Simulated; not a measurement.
## BAs: band edges against volume

How do the gap and the masses of BAs follow its volume? The cell was relaxed beforehand at this level; its volume lies 0.3 % over that of the starting entry.

Calculated with an electronic-structure code; DFT r2SCAN, spin-orbit coupling, plane waves, PAW; PAW set soft_1.

### 1. The structure

The structure is cubic, space group F-43m (No. 216). Conventional cell: a = 4.782 Å, b = 4.782 Å, c = 4.782 Å, α = 90.00°, β = 90.00°, γ = 90.00°. Nearest to B lie 4 As at 2.07 Å. Nearest to As lie 4 B at 2.07 Å. Farther neighbours are not listed.

### 2. Tighter thresholds

The runs that follow take small differences, which need a base closer to rest than an ordinary relaxation gives.

Input file input.yaml:

```yaml
crystal:
  lattice:
    - [0.0, 2.3912138753, 2.3912138753]
    - [2.3912138753, 0.0, 2.3912138753]
    - [2.3912138753, 2.3912138753, 0.0]
  atoms:
    - { symbol: B, position: [0.0, 0.0, 0.0] }
    - { symbol: As, position: [0.75, 0.75, 0.75] }
kpoints:
  mp_grid: { grid: [8, 8, 8] }
hamiltonian:
  xc: r2scan
  pseudopotentials: { kind: paw_fr, paw: { folder: soft_1 } }
scf:
  occupations: { method: fixed }
output:
  forces: true
  stress: true
  eigenvalues: true
magnetization:
  noncollinear: true
  spin_orbit: true
relax:
  adjacent_minimum: "off"
  f_tol: 0.001
  max_steps: 60
  cell: { stress_tol: 0.01 }
```

Launch:

```console
> dft run input.yaml --threads 4 --pin off --max-ram 9216MiB --backend cpu --events-out ev --progress --plain --runs-dir out
```

Numbers of over 12 decimals in the logs are rounded to 6 here.

The log of the run:

```text
Engine: dft, x86_64-unknown-linux-gnu
Pseudopotentials: kind: paw_fr
Pseudopotential: B, paw, valence charge 3, recommended cutoff 500 eV (meta_gga), soft_1/B.paw
Pseudopotential: As, paw, valence charge 15, recommended cutoff 500 eV (meta_gga), soft_1/As.paw
Functional definition: r2SCAN
  parameter k0 = 0.174
  parameter k1 = 0.065
  parameter a1 = 4.9479
[...]
F+E_penalty+E_count = -5018.34356147 eV   max|allowed force component| = 2.125e-16 eV/Å   (the final SCF, on the basis selected at the relaxed cell)
  cell:  # Å, volume = 27.3455 Å³
    - [0.0, 2.3912138753, 2.3912138753]
    - [2.3912138753, 0.0, 2.3912138753]
    - [2.3912138753, 2.3912138753, 0.0]
  atoms:
    - { symbol: B, position: [0.0, 0.0, 0.0] }
    - { symbol: As, position: [0.75, 0.75, 0.75] }
[key lines of the parts left out:]
SCF converged after 5 iterations
Magnetization: |M| = 0.0000 μB,  M = (+0.0000, +0.0000, +0.0000) μB
Free energy (F): -5018.343561 eV
Fermi energy:    10.626505 eV
P = ⅓ Tr σ = 0.0011 GPa (0.011 kbar)
```

Elapsed: 31 s, on 4 threads of Intel Xeon at 2.50GHz (Skylake/Cascade Lake), shared host; peak memory 0.54 GiB; 52 s of CPU time.

Little changed from the start: no atom moved by 0.005 Å and no cell edge by 0.1 %.

This step gave:

- free energy: -5018.3436 eV
- pressure: 0.001100 GPa
- energy per atom: -2509.1718 eV
- volume per atom: 13.67 Å³/atom
- VBM k: 0, 0, 0
- CBM k: 0, 0.375, 0.375
- gap on the ground-state mesh: 1.318 eV
- direct gap on the ground-state mesh: 3.237 eV

### 3. Cell, V/V0 = 1

A self-consistent run at this geometry gives its density, potential and energy.

The unstrained member of the series.

input.yaml, as its differences from that of step 2:

```diff
@@ -14,3 +14,3 @@
 scf:
-  occupations: { method: fixed }
+  occupations: { method: gaussian, width: 0.02 }
 output:
@@ -22,6 +22 @@
   spin_orbit: true
-relax:
-  adjacent_minimum: "off"
-  f_tol: 0.001
-  max_steps: 60
-  cell: { stress_tol: 0.01 }
```

The log of the run:

```text
[...]
Crystal: 2 atoms, lattice volume = 27.345 Å³
Basis set: ecut = 500 eV, 725 PW (Γ), exchange–correlation on 100×100×100 points (64 copies of the dense FFT grid, shifted against one another)
Bands: 26, of which v1, the nominal top of the filled ones, is band 18 counted from 1 (17 counted from 0)
[...]
k-point 1: bands = [... 14 lower, 10.0242, 10.0242, 10.1598, 10.1615, 14.1943, 14.1943, 14.5557, 14.5557, ... 4 higher]
  k-point 2: bands = [... 14 lower, 9.2658, 9.2658, 9.4064, 9.4085, 13.8898, 13.8898, 15.4076, 15.4076, ... 4 higher]
  k-point 28: bands = [... 14 lower, 4.7646, 4.9057, 5.1439, 5.1608, 16.2579, 16.2654, 17.0007, 17.0029, ... 4 higher]
[key lines of the parts left out:]
SCF converged after 8 iterations
Magnetization: |M| = 0.0000 μB,  M = (+0.0000, +0.0000, +0.0000) μB
Free energy (F): -5018.343561 eV
Fermi energy:    11.285308 eV
P = ⅓ Tr σ = 0.0011 GPa (0.011 kbar)
```

Wall time 18 s (4 threads); peak memory 0.53 GiB.

The pressure is 0.00 GPa.

The run ends at a pressure of 0.00 GPa.

### 4. Band edges, V/V0 = 1

The curvature is taken from levels at small steps around each extremum, in 13 directions and at two step lengths.

input.yaml, the sections that differ from step 3:

```yaml
scf:
  occupations: { method: gaussian, width: 0.01 }
  n_extra_bands: 16
output:
  eigenvalues: true
  eigenstates:
    kpoints:
      - [0.0, 0.3965997, 0.3965997]
      - [0.0, 0.399644288, 0.399644288]
      - [0.003044588, 0.3965997, 0.399644288]
      - [0.003044588, 0.399644288, 0.3965997]
      - [0.002152849, 0.398752549, 0.400905398]
      - [-0.002152849, 0.398752549, 0.3965997]
      - [0.002152849, 0.400905398, 0.398752549]
      - [-0.002152849, 0.3965997, 0.398752549]
      [... 98 more points cut here ...]
checkpoint:
  read: start.run
  write: ck
  compress: false
  write_wavefunctions: false
  write_every: 100000
# crystal, kpoints, hamiltonian, magnetization: as in step 3
```

The log of the run:

```text
[...]
Crystal: 2 atoms, lattice volume = 27.345 Å³
Basis set: ecut = 500 eV, 725 PW (Γ), exchange–correlation on 100×100×100 points (64 copies of the dense FFT grid, shifted against one another)
Bands: 34, of which v1, the nominal top of the filled ones, is band 18 counted from 1 (17 counted from 0)
Symmetry: 24 space group operations + 24 with time reversal
[...]
k-point 0: bands = [... 14 lower, 10.6265, 10.6265, 10.6265, 10.6265, 13.8637, 13.8637, 14.0633, 14.0633, ... 12 higher]
  k-point 1: bands = [... 14 lower, 10.0242, 10.0242, 10.1598, 10.1615, 14.1943, 14.1943, 14.5557, 14.5557, ... 12 higher]
  k-point 2: bands = [... 14 lower, 9.2658, 9.2658, 9.4064, 9.4085, 13.8898, 13.8898, 15.4076, 15.4076, ... 12 higher]
  k-point 28: bands = [... 14 lower, 4.7646, 4.9057, 5.1439, 5.1608, 16.2579, 16.2654, 17.0007, 17.0029, ... 12 higher]
[key lines of the parts left out:]
SCF converged after 2 iterations
Magnetization: |M| = 0.0000 μB,  M = (+0.0000, +0.0000, +0.0000) μB
Free energy (F): -5018.343561 eV
Fermi energy:    11.285432 eV
```

Elapsed: 29 s, on 4 threads; peak memory 0.53 GiB; 67 s of CPU time.

Principal masses from central differences at 0.008 and 0.03 1/Å; none where several bands meet, where no mass tensor could be fitted or where the gap at the point is too small for a parabola. Band extrema:

| band | point | k1 | k2 | k3 | valleys in the zone | degeneracy | E - E_VBM (eV) | direct gap there (eV) | m1 (m_e) | m2 (m_e) | m3 (m_e) | DOS mass of one valley (m_e) | conductivity mass (m_e) | non-parabolicity (1/eV) |
| --- | --- | --- | --- | --- | --- | --- | --- | --- | --- | --- | --- | --- | --- | --- |
| conduction | Γ-X 0.79 | 0 | 0.3966 | 0.3966 | 6 | 2 | 1.306 | 5.354 | 0.209 | 0.209 | 1.07 | 0.359 | 0.285 | - |
| valence | Γ | 0 | 0 | 0 | 1 | 4 | 0 | 3.237 | - | - | - | - | - | - |

The gap is 1.306 eV.

### 5. Cell, V/V0 = 0.98

The volume is imposed; shape and ions relax where symmetry leaves them free.

The cell differs from the one that the last finished run ended in (a 3.382 → 3.359 Å, b 3.382 → 3.359 Å, c 3.382 → 3.359 Å).

input.yaml, the sections that differ from step 4:

```yaml
crystal:
  lattice:
    - [0.0, 2.3751649765, 2.3751649765]
    - [2.3751649765, 0.0, 2.3751649765]
    - [2.3751649765, 2.3751649765, 0.0]
  atoms:
    - { symbol: B, position: [0.0, 0.0, 0.0] }
    - { symbol: As, position: [0.75, 0.75, 0.75] }
scf:
  occupations: { method: gaussian, width: 0.02 }
output:
  forces: true
  stress: true
  eigenvalues: true
# kpoints, hamiltonian, magnetization: as in step 4
# checkpoint: removed
```

The log of the run:

```text
[...]
Crystal: 2 atoms, lattice volume = 26.799 Å³
Basis set: ecut = 500 eV, 701 PW (Γ), exchange–correlation on 100×100×100 points (64 copies of the dense FFT grid, shifted against one another)
Bands: 26, of which v1, the nominal top of the filled ones, is band 18 counted from 1 (17 counted from 0)
[...]
k-point 1: bands = [... 14 lower, 10.3325, 10.3325, 10.4676, 10.4695, 14.5887, 14.5887, 14.9126, 14.9126, ... 4 higher]
  k-point 2: bands = [... 14 lower, 9.5594, 9.5594, 9.7002, 9.7024, 14.3190, 14.3190, 15.7700, 15.7700, ... 4 higher]
  k-point 28: bands = [... 14 lower, 4.9546, 5.0965, 5.3390, 5.3558, 16.5816, 16.5896, 17.4338, 17.4360, ... 4 higher]
[key lines of the parts left out:]
SCF converged after 8 iterations
Magnetization: |M| = 0.0000 μB,  M = (+0.0000, +0.0000, +0.0000) μB
Free energy (F): -5018.338568 eV
Fermi energy:    11.594058 eV
P = ⅓ Tr σ = 2.9741 GPa (29.741 kbar)
```

Wall time 17 s (4 threads); peak memory 0.53 GiB; 26 s of CPU time.

The pressure is 2.97 GPa.

The run ends at a pressure of 2.97 GPa.

### 6. Band edges, V/V0 = 0.98

input.yaml, the sections that differ from step 5:

```yaml
scf:
  occupations: { method: gaussian, width: 0.01 }
  n_extra_bands: 16
output:
  eigenvalues: true
  eigenstates:
    kpoints:
      - [0.0, 0.397776883, 0.397776883]
      - [0.0, 0.400801037, 0.400801037]
      - [0.003024154, 0.397776883, 0.400801037]
      - [0.003024154, 0.400801037, 0.397776883]
      - [0.0021384, 0.399915283, 0.402053683]
      - [-0.0021384, 0.399915283, 0.397776883]
      - [0.0021384, 0.402053683, 0.399915283]
      - [-0.0021384, 0.397776883, 0.399915283]
      [... 98 more points cut here ...]
checkpoint:
  read: start.run
  write: ck
  compress: false
  write_wavefunctions: false
  write_every: 100000
# crystal, kpoints, hamiltonian, magnetization: as in step 5
```

The log of the run:

```text
[...]
Crystal: 2 atoms, lattice volume = 26.799 Å³
Basis set: ecut = 500 eV, 701 PW (Γ), exchange–correlation on 100×100×100 points (64 copies of the dense FFT grid, shifted against one another)
Bands: 34, of which v1, the nominal top of the filled ones, is band 18 counted from 1 (17 counted from 0)
Symmetry: 24 space group operations + 24 with time reversal
[...]
k-point 0: bands = [... 14 lower, 10.9450, 10.9450, 10.9450, 10.9450, 14.2024, 14.2024, 14.4069, 14.4069, ... 12 higher]
  k-point 1: bands = [... 14 lower, 10.3325, 10.3325, 10.4676, 10.4695, 14.5887, 14.5887, 14.9126, 14.9126, ... 12 higher]
  k-point 2: bands = [... 14 lower, 9.5594, 9.5594, 9.7002, 9.7024, 14.3190, 14.3190, 15.7700, 15.7700, ... 12 higher]
  k-point 28: bands = [... 14 lower, 4.9546, 5.0965, 5.3390, 5.3558, 16.5816, 16.5896, 17.4338, 17.4360, ... 12 higher]
[key lines of the parts left out:]
SCF converged after 2 iterations
Magnetization: |M| = 0.0000 μB,  M = (+0.0000, +0.0000, +0.0000) μB
Free energy (F): -5018.338568 eV
Fermi energy:    11.594186 eV
```

Wall time 28 s (4 threads); peak memory 0.51 GiB.

Principal masses from central differences at 0.008 and 0.03 1/Å; none where several bands meet, where no mass tensor could be fitted or where the gap at the point is too small for a parabola. Band extrema:

| band | point | k1 | k2 | k3 | valleys in the zone | degeneracy | E - E_VBM (eV) | direct gap there (eV) | m1 (m_e) | m2 (m_e) | m3 (m_e) | DOS mass of one valley (m_e) | conductivity mass (m_e) | non-parabolicity (1/eV) |
| --- | --- | --- | --- | --- | --- | --- | --- | --- | --- | --- | --- | --- | --- | --- |
| conduction | Γ-X 0.80 | 0 | 0.3978 | 0.3978 | 6 | 2 | 1.286 | 5.422 | 0.208 | 0.208 | 1.07 | 0.359 | 0.284 | - |
| valence | Γ | 0 | 0 | 0 | 1 | 4 | 0 | 3.257 | - | - | - | - | - | - |

The gap is 1.286 eV, -21 meV against the first member of the series.

### 7. Cell, V/V0 = 1.02

The cell differs from the one that the last finished run ended in (a 3.359 → 3.404 Å, b 3.359 → 3.404 Å, c 3.359 → 3.404 Å).

input.yaml, the sections that differ from step 6:

```yaml
crystal:
  lattice:
    - [0.0, 2.4070501903, 2.4070501903]
    - [2.4070501903, 0.0, 2.4070501903]
    - [2.4070501903, 2.4070501903, 0.0]
  atoms:
    - { symbol: B, position: [0.0, 0.0, 0.0] }
    - { symbol: As, position: [0.75, 0.75, 0.75] }
scf:
  occupations: { method: gaussian, width: 0.02 }
output:
  forces: true
  stress: true
  eigenvalues: true
# kpoints, hamiltonian, magnetization: as in step 6
# checkpoint: removed
```

The log of the run:

```text
[...]
Crystal: 2 atoms, lattice volume = 27.892 Å³
Basis set: ecut = 500 eV, 725 PW (Γ), exchange–correlation on 100×100×100 points (64 copies of the dense FFT grid, shifted against one another)
Bands: 26, of which v1, the nominal top of the filled ones, is band 18 counted from 1 (17 counted from 0)
[...]
k-point 1: bands = [... 14 lower, 9.7274, 9.7274, 9.8633, 9.8650, 13.8103, 13.8103, 14.2126, 14.2126, ... 4 higher]
  k-point 2: bands = [... 14 lower, 8.9833, 8.9833, 9.1237, 9.1257, 13.4752, 13.4752, 15.0582, 15.0582, ... 4 higher]
  k-point 28: bands = [... 14 lower, 4.5816, 4.7219, 4.9560, 4.9729, 15.9454, 15.9523, 16.5829, 16.5851, ... 4 higher]
[key lines of the parts left out:]
SCF converged after 8 iterations
Magnetization: |M| = 0.0000 μB,  M = (+0.0000, +0.0000, +0.0000) μB
Free energy (F): -5018.338898 eV
Fermi energy:    10.987871 eV
P = ⅓ Tr σ = -2.6850 GPa (-26.850 kbar)
```

The job ended after 18 s (4 threads; peak memory 0.54 GiB; 26 s of CPU time).

The pressure is -2.68 GPa.

The run ends at a pressure of -2.68 GPa.

### 8. Band edges, V/V0 = 1.02

input.yaml, the sections that differ from step 7:

```yaml
scf:
  occupations: { method: gaussian, width: 0.01 }
  n_extra_bands: 16
output:
  eigenvalues: true
  eigenstates:
    kpoints:
      - [0.0, 0.395996816, 0.395996816]
      - [0.0, 0.399061567, 0.399061567]
      - [0.003064751, 0.395996816, 0.399061567]
      - [0.003064751, 0.399061567, 0.395996816]
      - [0.002167107, 0.398163922, 0.400331029]
      - [-0.002167107, 0.398163922, 0.395996816]
      - [0.002167107, 0.400331029, 0.398163922]
      - [-0.002167107, 0.395996816, 0.398163922]
      [... 98 more points cut here ...]
checkpoint:
  read: start.run
  write: ck
  compress: false
  write_wavefunctions: false
  write_every: 100000
# crystal, kpoints, hamiltonian, magnetization: as in step 7
```

The log of the run:

```text
[...]
Crystal: 2 atoms, lattice volume = 27.892 Å³
Basis set: ecut = 500 eV, 725 PW (Γ), exchange–correlation on 100×100×100 points (64 copies of the dense FFT grid, shifted against one another)
Bands: 34, of which v1, the nominal top of the filled ones, is band 18 counted from 1 (17 counted from 0)
Symmetry: 24 space group operations + 24 with time reversal
[...]
k-point 0: bands = [... 14 lower, 10.3198, 10.3198, 10.3198, 10.3198, 13.5378, 13.5378, 13.7326, 13.7326, ... 12 higher]
  k-point 1: bands = [... 14 lower, 9.7274, 9.7274, 9.8633, 9.8650, 13.8103, 13.8103, 14.2126, 14.2126, ... 12 higher]
  k-point 2: bands = [... 14 lower, 8.9833, 8.9833, 9.1237, 9.1257, 13.4752, 13.4752, 15.0582, 15.0582, ... 12 higher]
  k-point 28: bands = [... 14 lower, 4.5816, 4.7219, 4.9560, 4.9729, 15.9454, 15.9523, 16.5829, 16.5851, ... 12 higher]
[key lines of the parts left out:]
SCF converged after 2 iterations
Magnetization: |M| = 0.0000 μB,  M = (+0.0000, +0.0000, +0.0000) μB
Free energy (F): -5018.338898 eV
Fermi energy:    10.987994 eV
```

The job ended after 27 s (4 threads; peak memory 0.53 GiB; 68 s of CPU time).

Principal masses from central differences at 0.008 and 0.03 1/Å; none where several bands meet, where no mass tensor could be fitted or where the gap at the point is too small for a parabola. Band extrema:

| band | point | k1 | k2 | k3 | valleys in the zone | degeneracy | E - E_VBM (eV) | direct gap there (eV) | m1 (m_e) | m2 (m_e) | m3 (m_e) | DOS mass of one valley (m_e) | conductivity mass (m_e) | non-parabolicity (1/eV) |
| --- | --- | --- | --- | --- | --- | --- | --- | --- | --- | --- | --- | --- | --- | --- |
| conduction | Γ-X 0.79 | 0 | 0.396 | 0.396 | 6 | 2 | 1.326 | 5.289 | 0.21 | 0.21 | 1.06 | 0.36 | 0.286 | - |
| valence | Γ | 0 | 0 | 0 | 1 | 4 | 0 | 3.218 | - | - | - | - | - | - |

The gap is 1.326 eV, +20 meV against the first member of the series.

### 9. Cell, V/V0 = 0.96

The cell differs from the one that the last finished run ended in (a 3.404 → 3.336 Å, b 3.404 → 3.336 Å, c 3.404 → 3.336 Å).

input.yaml, the sections that differ from step 8:

```yaml
crystal:
  lattice:
    - [0.0, 2.3588962126, 2.3588962126]
    - [2.3588962126, 0.0, 2.3588962126]
    - [2.3588962126, 2.3588962126, 0.0]
  atoms:
    - { symbol: B, position: [0.0, 0.0, 0.0] }
    - { symbol: As, position: [0.75, 0.75, 0.75] }
scf:
  occupations: { method: gaussian, width: 0.02 }
output:
  forces: true
  stress: true
  eigenvalues: true
# kpoints, hamiltonian, magnetization: as in step 8
# checkpoint: removed
```

The log of the run:

```text
[...]
Crystal: 2 atoms, lattice volume = 26.252 Å³
Basis set: ecut = 500 eV, 645 PW (Γ), exchange–correlation on 100×100×100 points (64 copies of the dense FFT grid, shifted against one another)
Bands: 26, of which v1, the nominal top of the filled ones, is band 18 counted from 1 (17 counted from 0)
[...]
k-point 1: bands = [... 14 lower, 10.6529, 10.6529, 10.7875, 10.7895, 14.9942, 14.9942, 15.2841, 15.2841, ... 4 higher]
  k-point 2: bands = [... 14 lower, 9.8646, 9.8646, 10.0056, 10.0079, 14.7634, 14.7634, 16.1462, 16.1462, ... 4 higher]
  k-point 28: bands = [... 14 lower, 5.1521, 5.2949, 5.5417, 5.5586, 16.9173, 16.9257, 17.8831, 17.8853, ... 4 higher]
[key lines of the parts left out:]
SCF converged after 8 iterations
Magnetization: |M| = 0.0000 μB,  M = (+0.0000, +0.0000, +0.0000) μB
Free energy (F): -5018.322896 eV
Fermi energy:    11.914807 eV
P = ⅓ Tr σ = 6.2645 GPa (62.645 kbar)
```

The job ended after 15 s (4 threads; peak memory 0.52 GiB).

The pressure is 6.26 GPa.

The run ends at a pressure of 6.26 GPa.

### 10. Band edges, V/V0 = 0.96

input.yaml, the sections that differ from step 9:

```yaml
scf:
  occupations: { method: gaussian, width: 0.01 }
  n_extra_bands: 16
output:
  eigenvalues: true
  eigenstates:
    kpoints:
      - [0.0, 0.398767119, 0.398767119]
      - [0.0, 0.401770559, 0.401770559]
      - [0.00300344, 0.398767119, 0.401770559]
      - [0.00300344, 0.401770559, 0.398767119]
      - [0.002123753, 0.400890872, 0.403014624]
      - [-0.002123753, 0.400890872, 0.398767119]
      - [0.002123753, 0.403014624, 0.400890872]
      - [-0.002123753, 0.398767119, 0.400890872]
      [... 98 more points cut here ...]
checkpoint:
  read: start.run
  write: ck
  compress: false
  write_wavefunctions: false
  write_every: 100000
# crystal, kpoints, hamiltonian, magnetization: as in step 9
```

The log of the run:

```text
[...]
Crystal: 2 atoms, lattice volume = 26.252 Å³
Basis set: ecut = 500 eV, 645 PW (Γ), exchange–correlation on 100×100×100 points (64 copies of the dense FFT grid, shifted against one another)
Bands: 34, of which v1, the nominal top of the filled ones, is band 18 counted from 1 (17 counted from 0)
Symmetry: 24 space group operations + 24 with time reversal
[...]
k-point 0: bands = [... 14 lower, 11.2758, 11.2758, 11.2758, 11.2758, 14.5544, 14.5544, 14.7643, 14.7643, ... 12 higher]
  k-point 1: bands = [... 14 lower, 10.6529, 10.6529, 10.7875, 10.7895, 14.9942, 14.9942, 15.2841, 15.2841, ... 12 higher]
  k-point 2: bands = [... 14 lower, 9.8646, 9.8646, 10.0056, 10.0079, 14.7634, 14.7634, 16.1462, 16.1462, ... 12 higher]
  k-point 28: bands = [... 14 lower, 5.1521, 5.2949, 5.5417, 5.5586, 16.9173, 16.9257, 17.8831, 17.8853, ... 12 higher]
[key lines of the parts left out:]
SCF converged after 2 iterations
Magnetization: |M| = 0.0000 μB,  M = (+0.0000, +0.0000, +0.0000) μB
Free energy (F): -5018.322896 eV
Fermi energy:    11.914937 eV
```

Run time: 23 s. Hardware: 4 threads; peak memory 0.52 GiB; 60 s of CPU time.

Principal masses from central differences at 0.008 and 0.03 1/Å; none where several bands meet, where no mass tensor could be fitted or where the gap at the point is too small for a parabola. Band extrema:

| band | point | k1 | k2 | k3 | valleys in the zone | degeneracy | E - E_VBM (eV) | direct gap there (eV) | m1 (m_e) | m2 (m_e) | m3 (m_e) | DOS mass of one valley (m_e) | conductivity mass (m_e) | non-parabolicity (1/eV) |
| --- | --- | --- | --- | --- | --- | --- | --- | --- | --- | --- | --- | --- | --- | --- |
| conduction | Γ-X 0.80 | 0 | 0.3988 | 0.3988 | 6 | 2 | 1.264 | 5.493 | 0.207 | 0.207 | 1.07 | 0.359 | 0.284 | - |
| valence | Γ | 0 | 0 | 0 | 1 | 4 | 0 | 3.279 | - | - | - | - | - | - |

The gap is 1.264 eV, -42 meV against the first member of the series.

(Continued in part 2 of 3.)

[Launcher and loader lines and one remark on files are left out of these logs.]

[Logs are printed without paths, hosts, clocks, repeated set-up lines and the standing remarks that a program may print on its own settings, such as how far it seeks lower states.]

[Hosts, paths, dates, database ids (printed as entryN), source tags and the programs' standing remarks are cut or masked in the printed files.]
